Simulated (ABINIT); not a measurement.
**MgF2 (Sellaite): Bethe-Salpeter spectra with ABINIT**

Aim: the absorption spectrum of MgF2 (Sellaite) with electron-hole interaction, and what each part of the kernel does.

Main program and level: ABINIT 10.8.3; PBE and many-body steps on it, plane waves.

Most raw output is cut from this account.

## 1. Set-up

Symmetry: P4_2/mnm, No. 136, tetragonal system. Conventional cell: a = 4.625 Å, b = 4.625 Å, c = 3.052 Å, α = 90.00°, β = 90.00°, γ = 90.00°. Nearest to Mg lie 6 F at 1.98 to 2.00 Å. F has 3 Mg at 1.98 to 2.00 Å nearest. Farther neighbours and most contacts between anions are not listed.

Structure file:

```cif
data_structure
_symmetry_space_group_name_H-M 'P4_2/mnm'
_symmetry_Int_Tables_number 136
_cell_length_a 4.6250
_cell_length_b 4.6250
_cell_length_c 3.0520
_cell_angle_alpha 90.000
_cell_angle_beta 90.000
_cell_angle_gamma 90.000
_cell_volume 65.28
loop_
_atom_site_label
_atom_site_type_symbol
_atom_site_symmetry_multiplicity
_atom_site_Wyckoff_symbol
_atom_site_fract_x
_atom_site_fract_y
_atom_site_fract_z
_atom_site_occupancy
Mg1 Mg 2 a 0.00000 0.00000 0.00000 1
F1 F 4 f 0.30300 0.30300 0.00000 1
```

The cell and positions come from the Crystallography Open Database and are kept as given unless a step says otherwise.

## 2. Empty states on the mesh, 4×4×4 mesh, 74 bands

This step: ABINIT 10.8.3; DFT, PBE, plane waves, norm-conserving pseudopotentials.

The sums over transitions need many empty states on a uniform mesh; this step solves for them.

run.abi

```
acell 3*1.0 Angstrom
rprim 
  4.625000000000 0.000000000000 0.000000000000
  0.000000000000 4.625000000000 0.000000000000
  0.000000000000 0.000000000000 3.052000000000
ntypat 2
znucl 12 9
natom 6
typat 1 1 2 2 2 2
xred 
  0.000000000000 0.000000000000 0.000000000000
  0.500000000000 0.500000000000 0.500000000000
  0.303000000000 0.303000000000 0.000000000000
  0.197000000000 0.803000000000 0.500000000000
  0.697000000000 0.697000000000 0.000000000000
  0.803000000000 0.197000000000 0.500000000000
pp_dirpath "pseudos"
pseudos "Mg.upf, F.upf"
ecut 38
ngkpt 4 4 4
nshiftk 1
shiftk 0 0 0
kptopt 1
chksymbreak 0
iscf -2
irdden 1
istwfk *1
nband 74
nbdbuf 6
tolwfr 1e-09
nstep 60
prtvol 0
indata_prefix "in"
outdata_prefix "out"
tmpdata_prefix "tmp"
```

Started as:

```console
> OMP_NUM_THREADS=1 mpirun -n 4 abinit run.abi > log
```

Wall time 58 s (4 MPI ranks of Intel Xeon Platinum 8259CL at 2.50GHz (Skylake/Cascade Lake), shared host); peak memory 0.41 GiB.

Numbers from this step:

```yaml
gap: 7.152 eV
k_of_the_valence_top: 0, 0, 0
k_of_the_conduction_bottom: 0, 0, 0
least_direct_gap: 7.152 eV
k_points_computed: 18
lowest_point_of_the_top_converged_band_above_the_valence_top: 42.80 eV
```

On this mesh the gap is 7.152 eV.

The density comes from a self-consistent run that is not shown.

## 3. Screening, 4×4×4 mesh, 68 bands, screening to 98 eV

The RPA dielectric matrix is built and inverted for each q.

This step: RPA screening on PBE, plane waves, norm-conserving pseudopotentials.

Changes to run.abi since step 2:

```diff
@@ -24,10 +24,11 @@
 chksymbreak 0
-iscf -2
-irdden 1
 istwfk *1
-nband 74
-nbdbuf 6
-tolwfr 1e-09
-nstep 60
-prtvol 0
+occopt 1
+irdwfk 1
+optdriver 3
+nband 68
+ecuteps 3.6
+inclvkb 2
+awtr 1
+symchi 1
 indata_prefix "in"
```

It took 3.6 min on 4 MPI ranks; peak memory 1.5 GiB.

This step gave:

| Property | Result |
| --- | --- |
| ε∞ with local fields, on this mesh, along the program's q direction | 1.929 |
| the same without local fields | 2.002 |
| plasma frequency | 31.84 eV |
| plane waves in the screening matrix | 145 |

Local fields lower ε∞ by 4 %. On a Γ-centred mesh this coarse the value itself is usually too large, while a short band sum pulls it down.

## 4. Self-energy, 4×4×4 mesh, 68 bands, screening to 98 eV

The self-energy is evaluated for the states that the input lists, and the levels follow from it, in one-shot runs by the linearised quasiparticle equation.

This step: G0W0 on PBE, plane waves, norm-conserving pseudopotentials.

Changes to run.abi since step 3:

```diff
@@ -27,8 +27,15 @@
 irdwfk 1
-optdriver 3
+optdriver 4
 nband 68
+gwcalctyp 0
+ecutsigx 38
+symsigma 1
+nkptgw 1
+kptgw 
+  0.0000000000 0.0000000000 0.0000000000
+bdgw 
+  22 27
 ecuteps 3.6
-inclvkb 2
-awtr 1
-symchi 1
+irdscr 1
+ppmodel 1
 indata_prefix "in"
```

Wall time 11 s (4 MPI ranks); peak memory 1.3 GiB.

This step gave:

```yaml
g0w0_gap_on_the_points_computed: 11.30 eV
starting_gap_on_the_mesh: 7.152 eV
k_of_the_valence_top: 0, 0, 0
k_of_the_conduction_bottom: 0, 0, 0
least_direct_g0w0_gap_on_the_computed_points: 11.30 eV
```

The gap on the mesh goes from 7.15 eV to 11.30 eV, a correction of +4.15 eV.

The gap opens by 4.151 eV; the next steps shift the empty bands rigidly by 4.151 eV.

## 5. Excitons

Light makes an electron and a hole together. The Bethe-Salpeter equation adds their screened attraction and their exchange, in a window of bands around the gap.

This step: Bethe-Salpeter equation on PBE with a scissors shift, plane waves, norm-conserving pseudopotentials.

Changes to run.abi since step 4:

```diff
@@ -27,15 +27,17 @@
 irdwfk 1
-optdriver 4
-nband 68
-gwcalctyp 0
-ecutsigx 38
-symsigma 1
-nkptgw 1
-kptgw 
-  0.0000000000 0.0000000000 0.0000000000
-bdgw 
-  22 27
+optdriver 99
+bs_calctype 1
+mbpt_sciss 4.151 eV
+bs_loband 16
+nband 28
+bs_exchange_term 1
+bs_coulomb_term 11
+bs_coupling 0
+bs_algorithm 1
+bs_freq_mesh 0 17 0.1 eV
+zcut 0.15 eV
 ecuteps 3.6
+ecutwfn 19
+inclvkb 2
 irdscr 1
-ppmodel 1
 indata_prefix "in"
```

The job ended after 5.2 min (4 MPI ranks; peak memory 0.69 GiB; 21 min of CPU time).

Numbers from this step:

- direct gap of the transition levels: 11.30 eV
- transitions in the window: 2304
- first strong exciton (over a fiftieth of the strongest listed): 10.00 eV
- lowest state: 9.614 eV
- binding of the lowest state below the direct gap: 1.689 eV
- Coulomb term of one mesh cell: 1.316 eV

The binding is 1.3 times the screened Coulomb term of one mesh cell (1.32 eV), so it is not shown settled.

The lowest state lies at 9.614 eV, 1.689 eV under the direct gap.

Lines within 3 meV are set at the lowest of them, and the highest group, which the list may cut short, is left out. Lines of the exciton spectrum (strongest = 100):

```tsv
position (eV)	lines merged	oscillator strength, relative
9.614	1	0.0
10.003	1	73
10.008	1	71
10.345	1	100
10.643	1	0.0
10.750	2	0.0
10.946	1	2.0
10.950	1	2.7
10.995	1	27
10.999	1	28
11.128	1	0.0
11.155	1	0.1
11.200	1	0.0
11.362	1	37
```

The ε₂ has structure finer than the step of the table below, so its rows give means over 0.5 eV, whole bins alone (the curve runs from 0 to 16.9 eV). Peaks (eV: height): BSE 10.00: 3.06, 11.00: 1.44, 15.10: 0.980; no electron-hole interaction 12.90: 0.698, 14.10: 1.18, 14.60: 1.31, 15.30: 0.960, 15.70: 1.03, 16.10: 1.03; Kohn-Sham, no shift 9.90: 1.27, 10.40: 1.27, 11.60: 1.07, 13.00: 1.45, 14.10: 2.00, 15.50: 1.22.

Mean over the three Cartesian directions of q; broadening 0.15 eV; transition window only. Limits: finite bands, cutoff and mesh; coarse k mesh; exciton not shown settled in the k mesh. ε₂ against photon energy; means over each step:

```tsv
photon energy (eV)	BSE	no electron-hole interaction	Kohn-Sham, no shift
0.5	4.3e-4	1.9e-4	5.1e-4
1.0	8.7e-4	3.8e-4	0.00103
1.5	0.00132	5.8e-4	0.00157
2.0	0.00183	7.8e-4	0.00214
2.5	0.00237	0.00100	0.00279
3.0	0.00297	0.00124	0.00355
3.5	0.00366	0.00148	0.00447
4.0	0.00448	0.00176	0.00554
4.5	0.00546	0.00206	0.00691
5.0	0.00667	0.00240	0.00876
5.5	0.00822	0.00278	0.0114
6.0	0.0102	0.00324	0.0155
6.5	0.0130	0.00375	0.0235
7.0	0.0170	0.00438	0.0529
7.5	0.0231	0.00514	0.187
8.0	0.0335	0.00607	0.273
8.5	0.0540	0.00729	0.484
9.0	0.107	0.00890	0.546
9.5	0.383	0.0112	0.656
10.0	2.16	0.0147	0.925
10.5	1.46	0.0210	1.01
11.0	1.09	0.0382	0.742
11.5	0.932	0.156	0.902
12.0	0.881	0.216	0.928
12.5	0.833	0.409	0.930
13.0	0.650	0.570	1.28
13.5	0.701	0.612	1.31
14.0	0.770	0.907	1.77
14.5	0.739	0.996	0.963
15.0	0.892	0.713	0.903
15.5	0.786	0.891	1.07
16.0	0.699	0.928	0.667
16.5	0.746	0.905	0.330
```

## 6. Triplet (no exchange term)

Changes to run.abi since step 5:

```diff
@@ -30,5 +30,5 @@
 mbpt_sciss 4.151 eV
-bs_loband 16
-nband 28
-bs_exchange_term 1
+bs_loband 13
+nband 26
+bs_exchange_term 0
 bs_coulomb_term 11
@@ -36,3 +36,3 @@
 bs_algorithm 1
-bs_freq_mesh 0 17 0.1 eV
+bs_freq_mesh 0 15 0.1 eV
 zcut 0.15 eV
```

Run time: 2.1 min. Hardware: 4 MPI ranks; peak memory 0.69 GiB; 8.2 min of CPU time.

The lowest triplet lies at 9.604 eV; without spin-orbit coupling triplets are dark, so no spectrum is read.

## 7. Beyond Tamm-Dancoff

Changes to run.abi since step 6:

```diff
@@ -30,7 +30,7 @@
 mbpt_sciss 4.151 eV
-bs_loband 13
+bs_loband 16
 nband 26
-bs_exchange_term 0
+bs_exchange_term 1
 bs_coulomb_term 11
-bs_coupling 0
+bs_coupling 1
 bs_algorithm 1
```

Wall time 3.1 min (4 MPI ranks); peak memory 0.7 GiB; 13 min of CPU time.

Numbers from this step:

```
direct gap of the transition levels              : 11.30 eV
transitions in the window                        : 1152
lowest state                                     : 9.65 eV
binding of the lowest state below the direct gap : 1.653 eV
Coulomb term of one mesh cell                    : 1.316 eV
```

The binding is 1.3 times the screened Coulomb term of one mesh cell (1.32 eV), so it is not shown settled.

The lowest state lies at 9.650 eV, 1.653 eV under the direct gap.

The ε₂ has structure finer than the step of the table below, so its rows give means over 0.5 eV, whole bins alone (the curve runs from 0 to 15 eV). Peaks (eV: height): BSE 10.00: 2.35, 11.00: 1.20; no electron-hole interaction 12.90: 0.694, 14.00: 1.17, 14.60: 1.30; Kohn-Sham, no shift 8.70: 0.720, 9.90: 1.26, 10.40: 1.26, 11.60: 1.04, 12.00: 0.949, 13.00: 1.09, 13.50: 1.10.

Mean over the three Cartesian directions of q; broadening 0.15 eV; transition window only. Limits: finite bands, cutoff and mesh; coarse k mesh; exciton not shown settled in the k mesh. Table of ε₂ by photon energy; means over each step:

```tsv
photon energy (eV)	BSE	no electron-hole interaction	Kohn-Sham, no shift
0.5	3.1e-4	1.5e-4	4.0e-4
1.0	6.4e-4	3.0e-4	8.3e-4
1.5	9.7e-4	4.6e-4	0.0013
2.0	0.00134	6.1e-4	0.00180
2.5	0.00173	7.9e-4	0.00233
3.0	0.00220	9.8e-4	0.00299
3.5	0.00271	0.00118	0.00375
4.0	0.00332	0.00139	0.00472
4.5	0.00406	0.00164	0.00595
5.0	0.00497	0.00192	0.00763
5.5	0.00615	0.00224	0.0101
6.0	0.00769	0.00262	0.0140
6.5	0.00979	0.00304	0.0217
7.0	0.0128	0.00359	0.0508
7.5	0.0175	0.00425	0.185
8.0	0.0255	0.00510	0.270
8.5	0.0411	0.00617	0.480
9.0	0.0807	0.00763	0.541
9.5	0.273	0.00974	0.650
10.0	1.66	0.0130	0.918
10.5	1.21	0.0191	0.999
11.0	0.897	0.0361	0.727
11.5	0.768	0.153	0.874
12.0	0.697	0.213	0.822
12.5	0.632	0.405	0.776
13.0	0.441	0.566	0.963
13.5	0.498	0.607	0.934
14.0	0.500	0.900	0.802
14.5	0.509	0.987	0.316
```

## 8. Model screening

Changes to run.abi since step 7:

```diff
@@ -31,8 +31,8 @@
 bs_loband 16
-nband 26
+nband 28
 bs_exchange_term 1
-bs_coulomb_term 11
-bs_coupling 1
-bs_algorithm 1
-bs_freq_mesh 0 15 0.1 eV
+bs_coulomb_term 21
+bs_coupling 0
+bs_algorithm 2
+bs_freq_mesh 0 17 0.1 eV
 zcut 0.15 eV
@@ -41,3 +41,6 @@
 inclvkb 2
-irdscr 1
+mdf_epsinf 1.93
+irdden 1
+bs_haydock_niter 300
+bs_haydock_tol -0.02 0
 indata_prefix "in"
```

Wall time 3.5 min (4 MPI ranks); peak memory 0.66 GiB; 14 min of CPU time.

This step gave:

```
direct gap of the transition levels : 11.30 eV
transitions in the window           : 2304
Coulomb term of one mesh cell       : 1.316 eV
```

The ε₂ has structure finer than the step of the table below, so its rows give means over 0.5 eV, whole bins alone (the curve runs from 0 to 16.9 eV). Peaks (eV: height): BSE 10.00: 2.97, 11.00: 1.45, 15.10: 0.997; no electron-hole interaction 12.90: 0.698, 14.10: 1.18, 14.60: 1.31, 15.30: 0.960, 15.70: 1.03, 16.10: 1.03; Kohn-Sham, no shift 9.90: 1.27, 10.40: 1.27, 11.60: 1.07, 13.00: 1.45, 14.10: 2.00, 15.50: 1.22.

Mean over the three Cartesian directions of q; broadening 0.15 eV; transition window only. Limits: finite bands, cutoff and mesh; coarse k mesh; exciton not shown settled in the k mesh. ε₂ against photon energy; means over each step:

```tsv
photon energy (eV)	BSE	no electron-hole interaction	Kohn-Sham, no shift
0.5	4.3e-4	1.9e-4	5.1e-4
1.0	8.7e-4	3.8e-4	0.00103
1.5	0.00131	5.8e-4	0.00157
2.0	0.00183	7.8e-4	0.00214
2.5	0.00236	0.00100	0.00279
3.0	0.00295	0.00124	0.00355
3.5	0.00364	0.00148	0.00447
4.0	0.00444	0.00176	0.00554
4.5	0.00543	0.00206	0.00691
5.0	0.00662	0.00240	0.00876
5.5	0.00814	0.00278	0.0114
6.0	0.0101	0.00324	0.0155
6.5	0.0129	0.00375	0.0235
7.0	0.0168	0.00438	0.0529
7.5	0.0228	0.00514	0.187
8.0	0.0329	0.00607	0.273
8.5	0.0528	0.00729	0.484
9.0	0.104	0.00890	0.546
9.5	0.362	0.0112	0.656
10.0	2.09	0.0147	0.925
10.5	1.48	0.0210	1.01
11.0	1.10	0.0382	0.742
11.5	0.935	0.156	0.902
12.0	0.888	0.216	0.928
12.5	0.842	0.409	0.930
13.0	0.653	0.570	1.28
13.5	0.707	0.612	1.31
14.0	0.775	0.907	1.77
14.5	0.737	0.996	0.963
15.0	0.892	0.713	0.903
15.5	0.792	0.891	1.07
16.0	0.702	0.928	0.667
16.5	0.743	0.905	0.330
```

## 9. Empty states on the mesh, 4×4×6 mesh, 42 bands

This step: DFT, PBE, plane waves, norm-conserving pseudopotentials.

Changes to run.abi since step 8:

```diff
@@ -19,28 +19,15 @@
 ecut 38
-ngkpt 4 4 4
+ngkpt 4 4 6
 nshiftk 1
-shiftk 0 0 0
-kptopt 1
+shiftk 0.11 0.21 0.31
+kptopt 3
 chksymbreak 0
+iscf -2
+irdden 1
 istwfk *1
-occopt 1
-irdwfk 1
-optdriver 99
-bs_calctype 1
-mbpt_sciss 4.151 eV
-bs_loband 16
-nband 28
-bs_exchange_term 1
-bs_coulomb_term 21
-bs_coupling 0
-bs_algorithm 2
-bs_freq_mesh 0 17 0.1 eV
-zcut 0.15 eV
-ecuteps 3.6
-ecutwfn 19
-inclvkb 2
-mdf_epsinf 1.93
-irdden 1
-bs_haydock_niter 300
-bs_haydock_tol -0.02 0
+nband 42
+nbdbuf 4
+tolwfr 1e-09
+nstep 60
+prtvol 0
 indata_prefix "in"
```

The job ended after 2.3 min (4 MPI ranks; peak memory 0.6 GiB).

Numbers from this step:

```yaml
gap: 7.299 eV
k_of_the_valence_top: 0.0275, 0.0525, 0.0517
k_of_the_conduction_bottom: 0.0275, 0.0525, 0.0517
least_direct_gap: 7.299 eV
k_points_computed: 96
lowest_point_of_the_top_converged_band_above_the_valence_top: 20.50 eV
```

On this mesh the gap is 7.299 eV.

## 10. Denser, shifted k mesh (4×4×6)

This step: Bethe-Salpeter equation on PBE with a scissors shift, plane waves, norm-conserving pseudopotentials.

Changes to run.abi since step 9:

```diff
@@ -24,10 +24,23 @@
 chksymbreak 0
-iscf -2
+istwfk *1
+occopt 1
+irdwfk 1
+optdriver 99
+bs_calctype 1
+mbpt_sciss 4.151 eV
+bs_loband 13
+nband 28
+bs_exchange_term 1
+bs_coulomb_term 21
+bs_coupling 0
+bs_algorithm 2
+bs_freq_mesh 0 17 0.1 eV
+zcut 0.15 eV
+ecuteps 3
+ecutwfn 19
+inclvkb 2
+mdf_epsinf 1.93
 irdden 1
-istwfk *1
-nband 42
-nbdbuf 4
-tolwfr 1e-09
-nstep 60
-prtvol 0
+bs_haydock_niter 300
+bs_haydock_tol -0.02 0
 indata_prefix "in"
```

Wall time 14 min (4 MPI ranks); peak memory 2.2 GiB.

Numbers from this step:

* direct gap of the transition levels: 11.45 eV
* transitions in the window: 4608
* Coulomb term of one mesh cell: 1.150 eV

The ε₂ has structure finer than the step of the table below, so its rows give means over 0.5 eV, whole bins alone (the curve runs from 0 to 16.9 eV). Peaks (eV: height): BSE 10.00: 4.25, 10.30: 3.14; Kohn-Sham, no shift 14.20: 1.41.

Mean over the three Cartesian directions of q; broadening 0.15 eV; transition window only. Limits: finite bands, cutoff and mesh; exciton not shown settled in the k mesh. The ε₂ by photon energy; means over each step:

```tsv
photon energy (eV)	BSE	no electron-hole interaction	Kohn-Sham, no shift
0.5	5.2e-4	1.9e-4	5.2e-4
1.0	9.9e-4	4.0e-4	0.00104
1.5	0.00153	6.1e-4	0.00160
2.0	0.00212	8.3e-4	0.00220
2.5	0.00275	0.00103	0.00288
3.0	0.00347	0.00129	0.00365
3.5	0.00428	0.00155	0.00454
4.0	0.00527	0.00182	0.00565
4.5	0.00646	0.00214	0.00705
5.0	0.00793	0.00248	0.00887
5.5	0.00984	0.00287	0.0114
6.0	0.0124	0.00333	0.0153
6.5	0.0159	0.00387	0.0223
7.0	0.0211	0.00451	0.0400
7.5	0.0293	0.00527	0.147
8.0	0.0437	0.00622	0.319
8.5	0.0732	0.00744	0.516
9.0	0.155	0.00907	0.661
9.5	0.654	0.0113	0.692
10.0	3.11	0.0146	0.768
10.5	1.94	0.0203	0.822
11.0	0.776	0.0327	0.863
11.5	0.882	0.0986	0.962
12.0	0.725	0.273	0.990
12.5	0.778	0.448	1.13
13.0	0.693	0.636	1.21
13.5	0.642	0.676	1.27
14.0	0.625	0.756	1.35
14.5	0.676	0.813	1.30
15.0	0.706	0.835	1.11
15.5	0.666	0.927	1.03
16.0	0.674	0.991	0.886
16.5	0.717	1.08	0.567
```

## 11. Empty states on the mesh, 4×4×6 mesh, 42 bands

This step: DFT, PBE, plane waves, norm-conserving pseudopotentials.

Changes to run.abi since step 10:

```diff
@@ -24,23 +24,10 @@
 chksymbreak 0
+iscf -2
+irdden 1
 istwfk *1
-occopt 1
-irdwfk 1
-optdriver 99
-bs_calctype 1
-mbpt_sciss 4.151 eV
-bs_loband 13
-nband 28
-bs_exchange_term 1
-bs_coulomb_term 21
-bs_coupling 0
-bs_algorithm 2
-bs_freq_mesh 0 17 0.1 eV
-zcut 0.15 eV
-ecuteps 3
-ecutwfn 19
-inclvkb 2
-mdf_epsinf 1.93
-irdden 1
-bs_haydock_niter 300
-bs_haydock_tol -0.02 0
+nband 42
+nbdbuf 4
+tolwfr 1e-09
+nstep 60
+prtvol 0
 indata_prefix "in"
```

Wall time 2.3 min (4 MPI ranks); peak memory 0.6 GiB.

Numbers from this step:

```
gap                                                           : 7.299 eV
k of the valence top                                          : 0.0275, 0.0525, 0.0517
k of the conduction bottom                                    : 0.0275, 0.0525, 0.0517
least direct gap                                              : 7.299 eV
k points computed                                             : 96
lowest point of the top converged band, above the valence top : 20.50 eV
```

On this mesh the gap is 7.299 eV.

(Continued in part 2 of 2.)

[Paths, hosts, dates, memory and timing lines, banners, echoed tables and standing remarks are left out of the program output.]

[Logs are printed without paths, hosts, clocks, repeated set-up lines and the standing remarks that a program may print on its own settings, such as how far it seeks lower states.]

[Runs of the session that timed out or met a known fault of the program may be left out.]

[Hosts, paths, dates, database ids (printed as entryN), source tags and the programs' standing remarks are cut or masked in the printed files.]

[G0W0 gaps are taken among the corrected bands and points alone; a level outside them can change the order at an edge.]

[Where the unnamed code stands beside ABINIT at settings called matched, ABINIT's density can come from a denser mesh and the files from another edition; pairs whose starting gaps differed by over 0.03 eV were left out, so agreement reads better than it is.]
